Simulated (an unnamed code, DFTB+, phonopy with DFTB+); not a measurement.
# RbH (Fm-3m): cheap methods against DFT phonons

What does a cheap method lose on the vibrations of RbH (Fm-3m)?

Main program and level: unnamed code; DFT LDA, scalar-relativistic, plane waves, PAW (first level).

The database entry behind the starting cell differs from later determinations by our own check (0.1 to 0.3 % short, probably kX units), so it need not match the best structure at ambient conditions.

## Step 1: Starting point

Symmetry: Fm-3m, No. 225, cubic system. Conventional cell: a = 6.037 Å, b = 6.037 Å, c = 6.037 Å, α = 90.00°, β = 90.00°, γ = 90.00°. Nearest to Rb lie 6 H at 3.02 Å. Nearest to H lie 6 Rb at 3.02 Å. Farther neighbours are not listed.

As a file:

```cif
data_structure
_symmetry_space_group_name_H-M 'P 1'
_symmetry_Int_Tables_number 1
_cell_length_a 4.2688
_cell_length_b 4.2688
_cell_length_c 4.2688
_cell_angle_alpha 60.000
_cell_angle_beta 60.000
_cell_angle_gamma 60.000
_cell_volume 55.01
loop_
_atom_site_label
_atom_site_type_symbol
_atom_site_fract_x
_atom_site_fract_y
_atom_site_fract_z
_atom_site_occupancy
Rb1 Rb 0.00000 0.00000 0.00000 1
H2 H 0.50000 0.50000 0.50000 1
```

## Step 2: A probe with smearing

A cheap run with smearing and empty bands tells whether the crystal has a gap, which sets the smearing width and the k meshes later on.

Input file input.yaml:

```yaml
crystal:
  lattice:
    - [-3.0185, 0.0, 3.0185]
    - [0.0, 3.0185, 3.0185]
    - [-3.0185, 3.0185, 0.0]
  atoms:
    - { symbol: Rb, position: [0.0, 0.0, 0.0] }
    - { symbol: H, position: [0.5, 0.5, 0.5] }
kpoints:
  mp_grid: { grid: [6, 6, 6] }
hamiltonian:
  xc: lda
scf:
  occupations: { method: gaussian, width: 0.1 }
output:
  forces: true
  stress: true
  eigenvalues: true
```

Command:

```sh
$ dft run input.yaml --threads 2 --pin off --max-ram 5120MiB --backend cpu --events-out ev --progress --plain --runs-dir out
```

Numbers of over 12 decimals in the logs are rounded to 6 here.

What it wrote:

```text
Engine: dft, x86_64-unknown-linux-gnu
Pseudopotentials: kind: paw
Pseudopotential: Rb, paw, valence charge 9, recommended cutoff 420 eV (normal), Rb.paw
Pseudopotential: H, paw, valence charge 1, recommended cutoff 420 eV (normal), H.paw
Functional definition: SPW92
  exchange = slater_x
  correlation = pw_c
Crystal: 2 atoms, lattice volume = 55.005 Å³
Basis set: ecut = 420 eV, 1067 PW (Γ)
Bands: 9, of which v1, the nominal top of the filled ones, is band 5 counted from 1 (4 counted from 0)
Symmetry: 48 space group operations
Space group: Fm-3m (ITA 225), of the structure as read, at distance tolerance 3.8e-5 Å
k-points: 16 of 216
Non-local potential: Rb, projectors of the file, l = 0: 3, l = 1: 2, l = 2: 2
Non-local potential: H, projectors of the file, l = 0: 2, l = 1: 1
PAW form: soft (Blöchl's): semilocal exchange-correlation on the pseudo side does not see the compensation charge
[...]
E_core_change = 0.271259  (= ΣΔE_core)
  E_smearing   = -0.000000  (= −TS)
  E_closure    = 0.000000  (closes the sum)
  Σ components = -3186.751672   (vs F -3186.751672, Δ=0.00e0)
--- Forces (eV/Å), atoms counted from 1 ---
  atom   1  Rb    -0.00000000    -0.00000000     0.00000000
  atom   2  H     -0.00000000    -0.00000000     0.00000000
  max |Σ_I F_I| component: 1.26e-30 eV/Å
--- Stress (GPa, compression-positive) ---
       -1.467072      -0.000000       0.000000
        0.000000      -1.467072       0.000000
       -0.000000      -0.000000      -1.467072
  P = ⅓ Tr σ = -1.4671 GPa (-14.671 kbar)
--- Band table (eV; the first three rows and the last of 16) ---
  k-point 0: bands = ["-24.1911", "-8.0764", "-8.0764", "-8.0764", "-0.0608", "8.4836", "8.5328", "8.5328", "8.5328"]
  k-point 1: bands = ["-24.1813", "-8.2166", "-8.0911", "-8.0911", "0.3418", "7.2053", "8.5024", "8.6482", "8.6482"]
  k-point 2: bands = ["-24.1617", "-8.4761", "-8.1202", "-8.1202", "1.2817", "5.3983", "8.2329", "8.2329", "8.9369"]
  k-point 15: bands = ["-24.1392", "-8.4576", "-8.3174", "-8.2606", "1.4347", "6.3445", "6.7569", "8.2330", "11.1548"]
[key lines of the parts left out:]
SCF converged after 6 iterations
Free energy (F): -3186.751672 eV
Fermi energy:    3.208082 eV
```

It took 0.64 s on 2 threads of Intel Xeon Platinum 8259CL at 2.50GHz (Skylake/Cascade Lake), shared host; peak memory 0.32 GiB; 1 s of CPU time.

Worked out from the results:

| Item | Value |
| --- | --- |
| pressure | -1.467 GPa |
| gap on the k-mesh | 2.535 eV |
| volume per atom | 27.50 Å³ |

A gap of 2.5 eV opens on this mesh, so the crystal is taken as an insulator; the start stands at -1.5 GPa.

## Step 3: Relaxation

Harmonic phonons need atoms free of forces, and the cell at zero pressure is wanted, so the reference level first brings cell and atoms to rest.

input.yaml, the sections that differ from step 2:

```yaml
scf:
  occupations: { method: gaussian, width: 0.02 }
relax:
  adjacent_minimum: "off"
  f_tol: 0.005
  max_steps: 80
  cell: { stress_tol: 0.05 }
# crystal, kpoints, hamiltonian, output: as in step 2
```

What it wrote:

```text
[...]
Crystal: 2 atoms, lattice volume = 55.005 Å³
Basis set: ecut = 420 eV, 1067 PW (Γ)
Bands: 9, of which v1, the nominal top of the filled ones, is band 5 counted from 1 (4 counted from 0)
Symmetry: 48 space group operations
[...]
k-points: 16 of 216
[...]
SCF iter   1: F=—  HF=-3186.766302 eV  |F-HF|=—  |Δ(HF+E_count)|=         —  Δρ=8.88e-3  dr2=4.44e-2  ethr=1.77e-3  ⟨swp⟩=6.9  Hψ=1205  notcnv=0
[...]
SCF iter   6: F=-3186.751672 eV  HF=-3186.751672 eV  |F-HF|=3.82e-11  |Δ(HF+E_count)|=   2.35e-9  Δρ=3.98e-7  dr2=6.21e-11  ethr=4.05e-11  ⟨swp⟩=2.1  Hψ=464  notcnv=0
SCF 1 converged in 6 iterations: F = -3186.751672 eV  dr2 = 6.21e-11
[...]
relax step   1: F+E_penalty+E_count = -3186.75167161 eV  Δ(F+E_penalty+E_count) = +0.000e0 eV  max|allowed force component| = 4.232e-31 eV/Å  Δτ_max = 0.0000 Å  P = -1.467 GPa  Ω = 55.005 Å³  (6 SCF iters, dr2 threshold 1.00e-7 eV, accepted)
[...]
relax step   2: F+E_penalty+E_count = -3186.77835217 eV  Δ(F+E_penalty+E_count) = -2.668e-2 eV  max|allowed force component| = 3.090e-30 eV/Å  Δτ_max = 0.0000 Å  P = -0.753 GPa  Ω = 51.322 Å³  energy of the carried Pulay correction = +6.730e-4 eV  (4 SCF iters, dr2 threshold 2.00e-7 eV, accepted)
[...]
relax step   4: F+E_penalty+E_count = -3186.78584161 eV  Δ(F+E_penalty+E_count) = -1.744e-4 eV  max|allowed force component| = 1.808e-30 eV/Å  Δτ_max = 0.0000 Å  P = -0.014 GPa  Ω = 48.540 Å³  energy of the carried Pulay correction = +1.213e-3 eV  (4 SCF iters, dr2 threshold 7.52e-8 eV, accepted)
[...]
relax step   5: F+E_penalty+E_count = -3186.78494739 eV  Δ(F+E_penalty+E_count) = +8.942e-4 eV  max|allowed force component| = 2.613e-30 eV/Å  Δτ_max = 0.0000 Å  P = -0.031 GPa  Ω = 48.540 Å³  stress off target by 3.09e-2 GPa  SCF on the basis re-selected at this cell (its energy is not comparable with the rows above)  (4 SCF iters)
basis re-selected at this cell: Δ(F+E_penalty+E_count) = +8.942e-4 eV, ΔP = -0.017 GPa vs the last step (what re-selecting the basis moved, of the pressure what is left beyond the Pulay correction that the steps carried, after the strain that the cell walked since its last selection, with what the two solves' SCF thresholds leave and, on support functions, any second-order correction that the steps lacked; it is no m [...]
SCF converged after 4 iterations
Free energy (F): -3186.784947 eV
[...]
Internal energy: -3186.784947 eV  (E = F + TS)
E sigma→0 (E₀):  -3186.784947 eV
Fermi energy:    4.084391 eV
[...]
--- Stress (GPa, compression-positive) ---
       -0.030884       0.000000      -0.000000
        0.000000      -0.030884      -0.000000
       -0.000000      -0.000000      -0.030884
  P = ⅓ Tr σ = -0.0309 GPa (-0.309 kbar)
--- Band table (eV; the first three rows and the last of 16) ---
[...]
--- Relaxed structure (4 steps of the walk, 4 accepted, 1 SCFs on fresh bases) ---
  F+E_penalty+E_count = -3186.78494739 eV   max|allowed force component| = 2.613e-30 eV/Å   (the final SCF, on the basis selected at the relaxed cell)
  cell:  # Å, volume = 48.5401 Å³
    - [-2.895278, 0, 2.895278]
    - [0, 2.895278, 2.895278]
    - [-2.895278, 2.895278, 0]
  atoms:
    - { symbol: Rb, position: [0, 0, 0] }
    - { symbol: H, position: [0.500000, 0.500000, 0.500000] }
```

It took 2.8 s on 2 threads; peak memory 0.34 GiB; 4.8 s of CPU time.

Relaxation path:

| step | energy less that of the first step (eV) | largest force component (eV/Å) | pressure (GPa) | volume (Å³) |
| --- | --- | --- | --- | --- |
| 1 | 0.0000 | 0.0000 | -1.47 | 55.01 |
| 2 | -0.0267 | 0.0000 | -0.75 | 51.32 |
| 3 | -0.0340 | 0.0000 | 0.17 | 47.94 |
| 4 | -0.0342 | 0.0000 | -0.01 | 48.54 |
| 5* | -0.0333 | 0.0000 | -0.03 | 48.54 |

Relaxation steps marked * repeat the geometry before them on a plane-wave basis chosen anew for their cell, so energy and pressure can jump there.

Forces are held to the 48 operations that the run works with; a distortion that breaks them can't arise in this run.

| conventional cell, symmetrised | before | after | change |
| --- | --- | --- | --- |
| a (Å) | 6.037 | 5.791 | -4.1 % |
| b (Å) | 6.037 | 5.791 | -4.1 % |
| c (Å) | 6.037 | 5.791 | -4.1 % |
| volume (Å³/atom) | 27.50 | 24.27 | -11.8 % |

The relaxed structure:

```cif
data_structure
_symmetry_space_group_name_H-M 'P 1'
_symmetry_Int_Tables_number 1
_cell_length_a 4.0945
_cell_length_b 4.0945
_cell_length_c 4.0945
_cell_angle_alpha 60.000
_cell_angle_beta 60.000
_cell_angle_gamma 60.000
_cell_volume 48.54
loop_
_atom_site_label
_atom_site_type_symbol
_atom_site_fract_x
_atom_site_fract_y
_atom_site_fract_z
_atom_site_occupancy
Rb1 Rb 0.00000 0.00000 0.00000 1
H2 H 0.50000 0.50000 0.50000 1
```

Worked out from the results:

```yaml
pressure: -0.03088 GPa
gap_on_the_k_mesh: 2.428 eV
volume_per_atom: 24.27 Å³
```

## Step 4: Relaxing the cell and atoms

The search is taken up again on a mesh that suits the gap found.

input.yaml, the sections that differ from step 3:

```yaml
crystal:
  lattice:
    - [-2.895278419, 0.0, 2.895278419]
    - [0.0, 2.895278419, 2.895278419]
    - [-2.895278419, 2.895278419, 0.0]
  atoms:
    - { symbol: Rb, position: [0.0, 0.0, 0.0] }
    - { symbol: H, position: [0.5, 0.5, 0.5] }
kpoints:
  mp_grid: { grid: [8, 8, 8] }
# hamiltonian, scf, output, relax: as in step 3
```

What it wrote:

```text
[...]
Crystal: 2 atoms, lattice volume = 48.540 Å³
Basis set: ecut = 420 eV, 941 PW (Γ)
Bands: 9, of which v1, the nominal top of the filled ones, is band 5 counted from 1 (4 counted from 0)
Symmetry: 48 space group operations
[...]
k-points: 29 of 512
[...]
SCF iter   1: F=—  HF=-3186.799400 eV  |F-HF|=—  |Δ(HF+E_count)|=         —  Δρ=9.40e-3  dr2=4.22e-2  ethr=1.77e-3  ⟨swp⟩=6.9  Hψ=2211  notcnv=0
[...]
SCF iter   6: F=-3186.785035 eV  HF=-3186.785035 eV  |F-HF|=5.37e-10  |Δ(HF+E_count)|=   1.35e-9  Δρ=1.43e-6  dr2=9.39e-10  ethr=9.08e-11  ⟨swp⟩=2.6  Hψ=945  notcnv=0
SCF 1 converged in 6 iterations: F = -3186.785035 eV  dr2 = 9.39e-10
[...]
relax step   1: F+E_penalty+E_count = -3186.78503480 eV  Δ(F+E_penalty+E_count) = +0.000e0 eV  max|allowed force component| = 2.958e-31 eV/Å  Δτ_max = 0.0000 Å  P = -0.032 GPa  Ω = 48.540 Å³  (6 SCF iters, dr2 threshold 1.00e-7 eV, accepted)
[...]
SCF 2 converged in 3 iterations: F = -3186.785035 eV  dr2 = 1.97e-12
relax step   2: F+E_penalty+E_count = -3186.78503480 eV  Δ(F+E_penalty+E_count) = -2.033e-10 eV  max|allowed force component| = 7.724e-31 eV/Å  Δτ_max = 0.0000 Å  P = -0.032 GPa  Ω = 48.540 Å³  stress off target by 3.20e-2 GPa  SCF on the basis re-selected at this cell (its energy is not comparable with the rows above)  (3 SCF iters)
basis re-selected at this cell: Δ(F+E_penalty+E_count) = -2.033e-10 eV, ΔP = -0.000 GPa vs the last step (what re-selecting the basis moved, of the pressure what is left beyond the Pulay correction that the steps carried, after the strain that the cell walked since its last selection, with what the two solves' SCF thresholds leave and, on support functions, any second-order correction that the steps lacked; it is no  [...]
SCF converged after 3 iterations
Free energy (F): -3186.785035 eV
[...]
Internal energy: -3186.785035 eV  (E = F + TS)
E sigma→0 (E₀):  -3186.785035 eV
Fermi energy:    4.084307 eV
[...]
--- Stress (GPa, compression-positive) ---
       -0.032029       0.000000      -0.000000
        0.000000      -0.032029       0.000000
        0.000000      -0.000000      -0.032029
  P = ⅓ Tr σ = -0.0320 GPa (-0.320 kbar)
--- Band table (eV; the first three rows and the last of 29) ---
[...]
--- Relaxed structure (1 steps of the walk, 1 accepted, 1 SCFs on fresh bases) ---
[...]
cell:  # Å, volume = 48.5401 Å³
    - [-2.895278419, 0.0, 2.895278419]
    - [0.0, 2.895278419, 2.895278419]
    - [-2.895278419, 2.895278419, 0.0]
  atoms:
    - { symbol: Rb, position: [0.0, 0.0, 0.0] }
    - { symbol: H, position: [0.5, 0.5, 0.5] }
```

Elapsed: 1.6 s, on 2 threads; peak memory 0.35 GiB.

Little changed from the start: no atom moved by 0.005 Å and no cell edge by 0.1 %.

Worked out from the results:

- pressure: -0.03203 GPa

## Step 5: Tight relaxation

Linear response wants forces and stress near zero, so the relaxation is tightened. Mesh or smearing change with it, which can move the cell a little.

input.yaml, the sections that differ from step 4:

```yaml
scf:
  occupations: { method: fixed }
output:
  forces: true
  stress: true
  eigenvalues: true
  write_density: true
  write_potential: true
  elf: true
  volumetric_format: npy
relax:
  adjacent_minimum: "off"
  f_tol: 0.001
  max_steps: 60
  cell: { stress_tol: 0.01 }
# crystal, kpoints, hamiltonian: as in step 4
```

What it wrote:

```text
[...]
Crystal: 2 atoms, lattice volume = 48.540 Å³
Basis set: ecut = 420 eV, 941 PW (Γ)
Bands: 9, of which v1, the nominal top of the filled ones, is band 5 counted from 1 (4 counted from 0)
Symmetry: 48 space group operations
[...]
k-points: 29 of 512
[...]
SCF iter   1: F=—  HF=-3186.799411 eV  |F-HF|=—  |Δ(HF+E_count)|=         —  Δρ=9.39e-3  dr2=4.22e-2  ethr=1.77e-3  ⟨swp⟩=5.4  Hψ=1726  notcnv=0  defer=52
[...]
SCF iter   6: F=-3186.785035 eV  HF=-3186.785035 eV  |F-HF|=5.48e-10  |Δ(HF+E_count)|=   1.90e-9  Δρ=1.46e-6  dr2=9.72e-10  ethr=9.33e-11  ⟨swp⟩=10.0  Hψ=2001  notcnv=0
SCF 1 converged in 6 iterations: F = -3186.785035 eV  dr2 = 9.72e-10
[...]
relax step   1: F+E_penalty+E_count = -3186.78503480 eV  Δ(F+E_penalty+E_count) = +0.000e0 eV  max|allowed force component| = 2.630e-31 eV/Å  Δτ_max = 0.0000 Å  P = -0.032 GPa  Ω = 48.540 Å³  (6 SCF iters, dr2 threshold 1.00e-7 eV, accepted)
[...]
relax step   2: F+E_penalty+E_count = -3186.78505805 eV  Δ(F+E_penalty+E_count) = -2.326e-5 eV  max|allowed force component| = 1.315e-31 eV/Å  Δτ_max = 0.0000 Å  P = -0.011 GPa  Ω = 48.471 Å³  energy of the carried Pulay correction = +1.396e-5 eV  (4 SCF iters, dr2 threshold 2.56e-9 eV, accepted)
[...]
relax step   4: F+E_penalty+E_count = -3186.78504341 eV  Δ(F+E_penalty+E_count) = +2.287e-5 eV  max|allowed force component| = 1.409e-30 eV/Å  Δτ_max = 0.0000 Å  P = -0.000 GPa  Ω = 48.435 Å³  stress off target by 3.67e-4 GPa  SCF on the basis re-selected at this cell (its energy is not comparable with the rows above)  (5 SCF iters)
[...]
SCF converged after 5 iterations
Free energy (F): -3186.785043 eV
[...]
Internal energy: -3186.785043 eV  (E = F + TS)
E sigma→0 (E₀):  -3186.785043 eV
Fermi energy:    2.887735 eV
[...]
--- Stress (GPa, compression-positive) ---
       -0.000367      -0.000000      -0.000000
       -0.000000      -0.000367       0.000000
       -0.000000       0.000000      -0.000367
  P = ⅓ Tr σ = -0.0004 GPa (-0.004 kbar)
--- Band table (eV; the first three rows and the last of 29) ---
[...]
--- Relaxed structure (3 steps of the walk, 3 accepted, 1 SCFs on fresh bases) ---
[...]
cell:  # Å, volume = 48.4354 Å³
    - [-2.893195, 0, 2.893195]
    - [0, 2.893195, 2.893195]
    - [-2.893195, 2.893195, 0]
  atoms:
    - { symbol: Rb, position: [0, 0, 0] }
    - { symbol: H, position: [0.500000, 0.500000, 0.500000] }
```

The job ended after 2.9 s (2 threads; peak memory 0.34 GiB; 5 s of CPU time).

Little changed from the start: no atom moved by 0.005 Å and no cell edge by 0.1 %.

Numbers from this step:

```
pressure          : -3.67e-4 GPa
gap on the k-mesh : 2.426 eV
volume per atom   : 24.22 Å³
```

The pressure is down to 3.7e-4 GPa, small enough for phonons.

(Continued in part 2 of 3.)

[Host names and launcher messages were left out of these logs when they were recorded.]

[Logs are printed without paths, hosts, clocks, repeated set-up lines and the standing remarks that a program may print on its own settings, such as how far it seeks lower states.]

[Hosts, paths, dates, database ids (printed as entryN), source tags and the programs' standing remarks are cut or masked in the printed files.]
